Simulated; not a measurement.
# Cost against accuracy in the optics of Te2Mo

Settings are changed, step by step, from a base run on Te2Mo.

Calculated with an electronic-structure code; DFT, PBE, plane-wave PAW, default files, scalar-relativistic, independent-particle optical response without local fields.

Experimental background.

For MoTe2, 2H (exfoliated thick multilayer flakes on Si), “Optical Constants of Several Multilayer Transition Metal Dichalcogenides Measured by Spectroscopic Ellipsometry in the 300–1700 nm Range: High Index, Anisotropy, and Hyperbolicity” (2022, pmc:9306003) gives, by spectroscopic ellipsometry: refractive index (in-plane n at 1550 nm) about 4.84.

## (1) Starting point

It takes space group P6_3/mmc (No. 194, hexagonal). Conventional cell: a = 3.518 Å, b = 3.518 Å, c = 13.974 Å, α = 90.00°, β = 90.00°, γ = 120.00°. Nearest to Te lie 3 Mo at 2.72 Å. Mo has 6 Te at 2.72 Å nearest. Farther neighbours and most contacts between anions are not listed.

Coordinates:

```cif
data_structure
_symmetry_space_group_name_H-M 'P6_3/mmc'
_symmetry_Int_Tables_number 194
_cell_length_a 3.5182
_cell_length_b 3.5182
_cell_length_c 13.9736
_cell_angle_alpha 90.000
_cell_angle_beta 90.000
_cell_angle_gamma 120.000
_cell_volume 149.79
loop_
_atom_site_label
_atom_site_type_symbol
_atom_site_symmetry_multiplicity
_atom_site_Wyckoff_symbol
_atom_site_fract_x
_atom_site_fract_y
_atom_site_fract_z
_atom_site_occupancy
Te1 Te 4 f 0.66667 0.33333 0.37900 1
Mo1 Mo 2 c 0.66667 0.33333 0.75000 1
```

## (2) Spectrum

With the density converged, the vertical transitions are summed over the zone.

Contents of input.yaml:

```yaml
crystal:
  lattice:
    - [3.5182, 0.0, 0.0]
    - [-1.7591, 3.0468505756, 0.0]
    - [0.0, 0.0, 13.9736]
  atoms:
    - { symbol: Te, position: [0.6666666667, 0.3333333333, 0.379] }
    - { symbol: Te, position: [0.3333333333, 0.6666666667, 0.879] }
    - { symbol: Te, position: [0.6666666667, 0.3333333333, 0.121] }
    - { symbol: Te, position: [0.3333333333, 0.6666666667, 0.621] }
    - { symbol: Mo, position: [0.6666666667, 0.3333333333, 0.75] }
    - { symbol: Mo, position: [0.3333333333, 0.6666666667, 0.25] }
kpoints:
  mp_grid: { grid: [7, 7, 2] }
scf:
  occupations: { method: fixed }
hamiltonian:
  xc: pbe
  pseudopotentials: { kind: paw }
output:
  optics:
    e_range: [0, 20]
    de: 0.05
    sigma: 0.1
    nscf_kmesh: { grid: [9, 9, 2] }
    bands: { spectra_wanted_up_to: 20 }
```

Started as:

```bash
$ dft run input.yaml --threads 4 --pin off --max-ram 8192MiB --backend cpu --events-out ev --progress --plain --runs-dir out
```

Numbers of over 12 decimals in the logs are rounded to 6 here.

Log:

```text
[...]
Crystal: 6 atoms, lattice volume = 149.789 Å³
Basis set: ecut = 420 eV, 2909 PW (Γ)
Bands: 56, of which v1, the nominal top of the filled ones, is band 46 counted from 1 (45 counted from 0)
[...]
Space group: P63/mmc (ITA 194), of the structure as read, at distance tolerance 5.3e-5 Å
k-points: 16 of 98
[...]
preconditioner: auto → Resta (q_TF=auto, 2.515 Å⁻¹)  ε∞=6.9  [insulator: Δε(μ)=0.848 eV  Ē_g=7.481 eV  n_scr=52 (ndim 8)  ℏωp=18.2 eV  f_vac=0.021  ε∞_Penn≈6.9]
[...]
SCF 1 converged in 10 iterations: F = -37833.393575 eV  dr2 = 9.14e-12
[...]
SCF converged after 10 iterations
Free energy (F): -37833.393575 eV
[...]
Fermi energy:    12.477793 eV
[...]
(head of the table of spectra)
# eps_inf(xx yy zz) = 20.974701 20.974701 14.247792
# eps_inf_bands = all
# eps_inf_summed_bands(xx yy zz) = 20.906889 20.906889 14.181090
# eps_inf_completed(xx yy zz) = 20.974701 20.974701 14.247792
# k_sum = mesh_cells
# eps2_relative_error = 0.0007
# eps_inf_relative_error = 0.0037
# f_sum_n_eff(xx yy zz) = 66.537432 66.537432 66.601883 of n_electrons = 92.000000
# f_sum_n_eff_momentum_only(xx yy zz) = 40.457555 40.457555 40.406994
# n_bands = 125
# n_bands_set_by = photon_energy
# valid_up_to_ev = 28.196426
# evaluated_top_ev = 91.850000
# all_electron_strengths = true
# band_completion = completed
# lanczos_steps = 14
# wanted_up_to_ev = 20.000000
# change_inside_cells = 0.0049 (estimated)
```

It took 3.3 min on 4 threads of Arm Neoverse V1, shared host; peak memory 2 GiB; 13 min of CPU time.

Numbers from this step:

| Property | Result |
| --- | --- |
| electronic dielectric constant ε∞, mean over x, y and z (by symmetry where fewer were run) | 18.73 |
| absorption onset, first axis (α over 10⁴ cm⁻¹, or the direct gap if that lies higher) | 1.041 eV |
| main peak of Im epsilon, first axis | 2.563 eV |
| photocurrent from vertical transitions in a film 500 nm thick on a perfect mirror (two passes), AM1.5G, no front reflection, all carriers collected | 45.81 mA/cm² |
| least direct gap on the mesh | 1.041 eV |
| bands summed | 125 |
| spectra valid up to | 28.20 eV |
| program's estimate of the k-sum error in Im epsilon | 0.07 % |
| electrons in the f-sum | 66.54 |

The Im ε has structure finer than the step of the table below, so its rows give means over 0.5 eV, whole bins alone (the curve runs from 0 to 19.1 eV). Peaks (eV: height): E ∥ x or y 1.75: 24.3, 2.55: 25.6, 3.30: 22.6, 8.50: 7.27; E ∥ z 2.05: 12.4, 3.95: 28.3, 4.65: 18.8, 6.30: 12.0.

Im ε against photon energy; means over each step:

```tsv
photon energy (eV)	E ∥ x or y	E ∥ z
0.5	0	0
1.0	2.24	0.0705
1.5	17.4	2.93
2.0	18.7	10.6
2.5	22.3	7.88
3.0	20.7	9.99
3.5	21.2	14.6
4.0	16.0	24.3
4.5	15.0	16.3
5.0	11.4	11.8
5.5	6.17	6.60
6.0	3.56	9.57
6.5	2.95	10.3
7.0	3.02	8.68
7.5	3.93	8.19
8.0	6.49	6.01
8.5	6.97	6.67
9.0	5.64	6.07
9.5	4.44	4.50
10.0	3.03	2.57
10.5	2.45	1.89
11.0	2.33	1.97
11.5	2.07	1.94
12.0	2.01	2.60
12.5	1.74	1.69
13.0	1.44	1.39
13.5	1.18	0.948
14.0	1.06	0.747
14.5	0.969	0.764
15.0	0.826	0.619
15.5	0.650	0.464
16.0	0.564	0.491
16.5	0.487	0.465
17.0	0.434	0.436
17.5	0.407	0.390
18.0	0.360	0.308
18.5	0.293	0.300
```

## (3) Functional r2SCAN

r2SCAN is a meta-GGA; through the kinetic-energy density it tends to open gaps somewhat over a GGA.

This step: DFT, r2SCAN, plane-wave PAW, default files, scalar-relativistic, independent-particle optical response without local fields.

input.yaml: that of step 2 with these lines changed.

```diff
@@ -17,3 +17,3 @@
 hamiltonian:
-  xc: pbe
+  xc: r2scan
   pseudopotentials: { kind: paw }
```

Log:

```text
[...]
Crystal: 6 atoms, lattice volume = 149.789 Å³
Basis set: ecut = 500 eV, 3795 PW (Γ), exchange–correlation on 108×108×432 points (64 copies of the dense FFT grid, shifted against one another)
Bands: 56, of which v1, the nominal top of the filled ones, is band 46 counted from 1 (45 counted from 0)
[...]
k-points: 16 of 98
[...]
SCF 1 converged in 11 iterations: F = -37916.225297 eV  dr2 = 3.53e-13
[...]
SCF converged after 11 iterations
Free energy (F): -37916.225297 eV
[...]
Fermi energy:    12.386215 eV
[...]
(head of the table of spectra)
# eps_inf(xx yy zz) = 19.058649 19.058649 12.714922
# eps_inf_bands = all
# eps_inf_summed_bands(xx yy zz) = 18.994665 18.994665 12.651981
# eps_inf_completed(xx yy zz) = 19.058649 19.058649 12.714922
# k_sum = mesh_cells
# eps2_relative_error = 0.0007
# eps_inf_relative_error = 0.0037
# f_sum_n_eff(xx yy zz) = 69.878771 69.878771 69.984966 of n_electrons = 92.000000
# f_sum_n_eff_momentum_only(xx yy zz) = 38.649827 38.649827 38.583569
# n_bands = 125
# n_bands_set_by = photon_energy
# valid_up_to_ev = 29.637702
# evaluated_top_ev = 95.300000
# all_electron_strengths = true
# band_completion = completed
# lanczos_steps = 18
# wanted_up_to_ev = 20.000000
# change_inside_cells = 0.0050 (estimated)
```

Wall time 4.3 min (4 threads); peak memory 2.3 GiB; 16 min of CPU time.

Numbers from this step:

| Item | Value |
| --- | --- |
| electronic dielectric constant ε∞, mean over x, y and z (by symmetry where fewer were run) | 16.94 |
| absorption onset, first axis (α over 10⁴ cm⁻¹, or the direct gap if that lies higher) | 1.126 eV |
| main peak of Im epsilon, first axis | 2.746 eV |
| photocurrent from vertical transitions in a film 500 nm thick on a perfect mirror (two passes), AM1.5G, no front reflection, all carriers collected | 43.30 mA/cm² |
| least direct gap on the mesh | 1.126 eV |
| spectra valid up to | 29.64 eV |
| electrons in the f-sum | 69.88 |

The Im ε, E ∥ x or y has structure finer than the step of the table below, so its rows give means over 0.5 eV, whole bins alone (the curve runs from 0 to 19.1 eV). Peaks (eV: height): base run 1.75: 24.3, 2.55: 25.6, 3.30: 22.6, 8.50: 7.27; functional r2SCAN 1.90: 21.7, 2.75: 24.4, 3.55: 20.4, 9.05: 7.09.

The runs together, line E ∥ x or y. Table of Im ε, E ∥ x or y by photon energy; means over each step:

```tsv
photon energy (eV)	base run	functional r2SCAN
0.5	0	0
1.0	2.24	1.00
1.5	17.4	12.2
2.0	18.7	18.2
2.5	22.3	18.9
3.0	20.7	20.4
3.5	21.2	18.2
4.0	16.0	17.5
4.5	15.0	13.7
5.0	11.4	13.3
5.5	6.17	8.62
6.0	3.56	4.57
6.5	2.95	3.10
7.0	3.02	2.57
7.5	3.93	2.49
8.0	6.49	3.34
8.5	6.97	5.67
9.0	5.64	6.89
9.5	4.44	5.89
10.0	3.03	4.59
10.5	2.45	3.49
11.0	2.33	2.45
11.5	2.07	2.42
12.0	2.01	2.18
12.5	1.74	2.09
13.0	1.44	1.80
13.5	1.18	1.51
14.0	1.06	1.25
14.5	0.969	1.10
15.0	0.826	0.974
15.5	0.650	0.879
16.0	0.564	0.717
16.5	0.487	0.588
17.0	0.434	0.517
17.5	0.407	0.447
18.0	0.360	0.406
18.5	0.293	0.382
```

ε∞ goes from 18.7 to 16.9, the least direct gap goes from 1.04 to 1.13 eV, the onset goes from 1.04 to 1.13 eV and the main peak goes from 2.56 to 2.75 eV, at 1.3 times the base run's time.

## (4) Functional LDA

The cell stays as it is, so only the potential changes with the functional.

This step: DFT, LDA, plane-wave PAW, default files, scalar-relativistic, independent-particle optical response without local fields.

input.yaml: that of step 3 with these lines changed.

```diff
@@ -17,3 +17,3 @@
 hamiltonian:
-  xc: r2scan
+  xc: lda
   pseudopotentials: { kind: paw }
```

Log:

```text
[...]
Crystal: 6 atoms, lattice volume = 149.789 Å³
Basis set: ecut = 420 eV, 2909 PW (Γ)
Bands: 56, of which v1, the nominal top of the filled ones, is band 46 counted from 1 (45 counted from 0)
[...]
k-points: 16 of 98
[...]
SCF 1 converged in 10 iterations: F = -36996.207628 eV  dr2 = 9.54e-12
[...]
SCF converged after 10 iterations
Free energy (F): -36996.207628 eV
[...]
Fermi energy:    12.162371 eV
[...]
(head of the table of spectra)
# eps_inf(xx yy zz) = 21.269714 21.269714 14.546385
# eps_inf_bands = all
# eps_inf_summed_bands(xx yy zz) = 21.201824 21.201824 14.479534
# eps_inf_completed(xx yy zz) = 21.269714 21.269714 14.546385
# k_sum = mesh_cells
# eps2_relative_error = 0.0007
# eps_inf_relative_error = 0.0037
# f_sum_n_eff(xx yy zz) = 66.740741 66.740741 66.808402 of n_electrons = 92.000000
# f_sum_n_eff_momentum_only(xx yy zz) = 40.523472 40.523472 40.464611
# n_bands = 125
# n_bands_set_by = photon_energy
# valid_up_to_ev = 28.163040
# evaluated_top_ev = 91.650000
# all_electron_strengths = true
# band_completion = completed
# lanczos_steps = 14
# wanted_up_to_ev = 20.000000
# change_inside_cells = 0.0049 (estimated)
```

Wall time 3.3 min (4 threads); peak memory 2 GiB.

Read-outs, printed or worked out from the files:

```
electronic dielectric constant ε∞, mean over x, y and z (by symmetry where fewer were run)                                                          : 19.03
absorption onset, first axis (α over 10⁴ cm⁻¹, or the direct gap if that lies higher)                                                               : 1.034 eV
main peak of Im epsilon, first axis                                                                                                                 : 2.543 eV
photocurrent from vertical transitions in a film 500 nm thick on a perfect mirror (two passes), AM1.5G, no front reflection, all carriers collected : 46.14 mA/cm²
least direct gap on the mesh                                                                                                                        : 1.034 eV
spectra valid up to                                                                                                                                 : 28.16 eV
electrons in the f-sum                                                                                                                              : 66.74
```

The Im ε, E ∥ x or y has structure finer than the step of the table below, so its rows give means over 0.5 eV, whole bins alone (the curve runs from 0 to 19.1 eV). Peaks (eV: height): base run 1.75: 24.3, 2.55: 25.6, 3.30: 22.6, 8.50: 7.27; functional LDA 1.70: 24.4, 2.55: 25.9, 3.30: 22.9, 8.50: 7.02.

The runs together, line E ∥ x or y. The Im ε, E ∥ x or y by photon energy; means over each step:

```tsv
photon energy (eV)	base run	functional LDA
0.5	0	0
1.0	2.24	2.38
1.5	17.4	17.9
2.0	18.7	19.3
2.5	22.3	22.8
3.0	20.7	21.0
3.5	21.2	21.3
4.0	16.0	16.0
4.5	15.0	15.0
5.0	11.4	11.0
5.5	6.17	5.96
6.0	3.56	3.53
6.5	2.95	2.90
7.0	3.02	3.05
7.5	3.93	4.00
8.0	6.49	6.41
8.5	6.97	6.68
9.0	5.64	5.51
9.5	4.44	4.41
10.0	3.03	3.03
10.5	2.45	2.41
11.0	2.33	2.32
11.5	2.07	2.06
12.0	2.01	2.00
12.5	1.74	1.73
13.0	1.44	1.47
13.5	1.18	1.20
14.0	1.06	1.06
14.5	0.969	0.986
15.0	0.826	0.845
15.5	0.650	0.660
16.0	0.564	0.575
16.5	0.487	0.496
17.0	0.434	0.445
17.5	0.407	0.416
18.0	0.360	0.366
18.5	0.293	0.298
```

ε∞ goes from 18.7 to 19.0, the least direct gap goes from 1.04 to 1.03 eV, the onset goes from 1.04 to 1.03 eV and the main peak goes from 2.56 to 2.54 eV, at about the same cost.

## (5) Functional PBEsol

Against step 2, at the same geometry, the functional changes.

This step: DFT, PBEsol, plane-wave PAW, default files, scalar-relativistic, independent-particle optical response without local fields.

input.yaml: that of step 4 with these lines changed.

```diff
@@ -17,3 +17,3 @@
 hamiltonian:
-  xc: lda
+  xc: pbesol
   pseudopotentials: { kind: paw }
```

Total energies of two functionals don't compare.

Log:

```text
[...]
Crystal: 6 atoms, lattice volume = 149.789 Å³
Basis set: ecut = 420 eV, 2909 PW (Γ)
Bands: 56, of which v1, the nominal top of the filled ones, is band 46 counted from 1 (45 counted from 0)
[...]
k-points: 16 of 98
[...]
SCF 1 converged in 10 iterations: F = -37402.708112 eV  dr2 = 6.30e-12
[...]
SCF converged after 10 iterations
Free energy (F): -37402.708112 eV
[...]
Fermi energy:    12.331536 eV
[...]
(head of the table of spectra)
# eps_inf(xx yy zz) = 21.162076 21.162076 14.504577
# eps_inf_bands = all
# eps_inf_summed_bands(xx yy zz) = 21.094108 21.094108 14.437693
# eps_inf_completed(xx yy zz) = 21.162076 21.162076 14.504577
# k_sum = mesh_cells
# eps2_relative_error = 0.0007
# eps_inf_relative_error = 0.0037
# f_sum_n_eff(xx yy zz) = 66.544585 66.544585 66.617582 of n_electrons = 92.000000
# f_sum_n_eff_momentum_only(xx yy zz) = 40.507695 40.507695 40.458183
# n_bands = 125
# n_bands_set_by = photon_energy
# valid_up_to_ev = 28.170454
# evaluated_top_ev = 91.700000
# all_electron_strengths = true
# band_completion = completed
# lanczos_steps = 15
# wanted_up_to_ev = 20.000000
# change_inside_cells = 0.0049 (estimated)
```

The job ended after 3.2 min (4 threads; peak memory 2 GiB; 13 min of CPU time).

Read-outs, printed or worked out from the files:

- electronic dielectric constant ε∞, mean over x, y and z (by symmetry where fewer were run): 18.94
- absorption onset, first axis (α over 10⁴ cm⁻¹, or the direct gap if that lies higher): 1.038 eV
- main peak of Im epsilon, first axis: 2.555 eV
- photocurrent from vertical transitions in a film 500 nm thick on a perfect mirror (two passes), AM1.5G, no front reflection, all carriers collected: 45.94 mA/cm²
- least direct gap on the mesh: 1.038 eV
- spectra valid up to: 28.17 eV
- electrons in the f-sum: 66.54

The Im ε, E ∥ x or y has structure finer than the step of the table below, so its rows give means over 0.5 eV, whole bins alone (the curve runs from 0 to 19.1 eV). Peaks (eV: height): base run 1.75: 24.3, 2.55: 25.6, 3.30: 22.6, 8.50: 7.27; functional PBEsol 1.75: 24.3, 2.55: 25.8, 3.30: 22.9, 8.45: 7.18.

The runs together, line E ∥ x or y. Im ε, E ∥ x or y against photon energy; means over each step:

```tsv
photon energy (eV)	base run	functional PBEsol
0.5	0	0
1.0	2.24	2.27
1.5	17.4	17.6
2.0	18.7	19.1
2.5	22.3	22.4
3.0	20.7	20.9
3.5	21.2	21.4
4.0	16.0	16.0
4.5	15.0	15.2
5.0	11.4	11.3
5.5	6.17	6.17
6.0	3.56	3.58
6.5	2.95	2.98
7.0	3.02	3.19
7.5	3.93	4.21
8.0	6.49	6.63
8.5	6.97	6.81
9.0	5.64	5.49
9.5	4.44	4.37
10.0	3.03	2.90
10.5	2.45	2.42
11.0	2.33	2.29
11.5	2.07	2.04
12.0	2.01	1.98
12.5	1.74	1.72
13.0	1.44	1.43
13.5	1.18	1.18
14.0	1.06	1.04
14.5	0.969	0.964
15.0	0.826	0.821
15.5	0.650	0.648
16.0	0.564	0.563
16.5	0.487	0.486
17.0	0.434	0.435
17.5	0.407	0.409
18.0	0.360	0.357
18.5	0.293	0.292
```

ε∞ goes from 18.7 to 18.9, the least direct gap stays at 1.04 eV, the onset stays at 1.04 eV and the main peak goes from 2.56 to 2.55 eV, at about the same cost.

(Continued in part 2 of 2.)

[Logs are printed without paths, hosts, clocks, repeated set-up lines and the standing remarks that a program may print on its own settings, such as how far it seeks lower states.]

[Hosts, paths, dates, database ids (printed as entryN), source tags and the programs' standing remarks are cut or masked in the printed files.]
